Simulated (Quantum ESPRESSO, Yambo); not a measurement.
Planning a run of Yambo 5.3.0 on TlBr (Pm-3m). The input:

```
HF_and_locXC
gw0
dyson
ppa
em1d
rim_cut
RandQpts= 1000000
RandGvec= 59 RL
EXXRLvcs= 54 Ry
VXCRLvcs= 216 Ry
Chimod= "HARTREE"
% BndsRnXp
 1 | 93 |
%
NGsBlkXp= 8 Ry
% LongDrXp
 1 | 1 | 1 |
%
% GbndRnge
 1 | 93 |
%
DysSolver= "n"
ExtendOut
PPAPntXp= 27.21138 eV
% QPkrange
 3 | 3 | 9 | 12 |
 1 | 1 | 9 | 12 |
%
QpgFull
```

```sh
OMP_NUM_THREADS=1 mpirun -n 4 yambo -F gw5.in -J gw5,gw1_W -C gw5 > gw5.log
```

The stored states that it reads are on a 4×4×4 mesh. It takes space group Pm-3m (No. 221, cubic). The conventional cell has a = 3.980 Å, b = 3.980 Å, c = 3.980 Å, α = 90.00°, β = 90.00°, γ = 90.00°. Tl has 8 Br at 3.45 Å nearest. Nearest to Br lie 8 Tl at 3.45 Å. Farther neighbours and most contacts between anions are not listed.

Q: How long will it take on 4 MPI ranks of Arm Neoverse V2, shared host, and how much memory?

It took 3 min; on shared hardware allow 91 s to 6.1 min. Peak host memory was 1.3 GiB.

The screening grows as filled bands × empty bands × pairs of k points, times the square of the screening basis for the matrix.

[Paths, hosts, dates, memory and timing lines, banners, echoed tables and standing remarks are left out of the program output.]

[Logs are printed without paths, hosts, clocks, repeated set-up lines and the standing remarks that a program may print on its own settings, such as how far it seeks lower states.]

[Runs of the session that timed out or met a known fault of the program may be left out.]

[Hosts, paths, dates, database ids (printed as entryN), source tags and the programs' standing remarks are cut or masked in the printed files.]

[This study's Quantum ESPRESSO runs used version 7.5.]
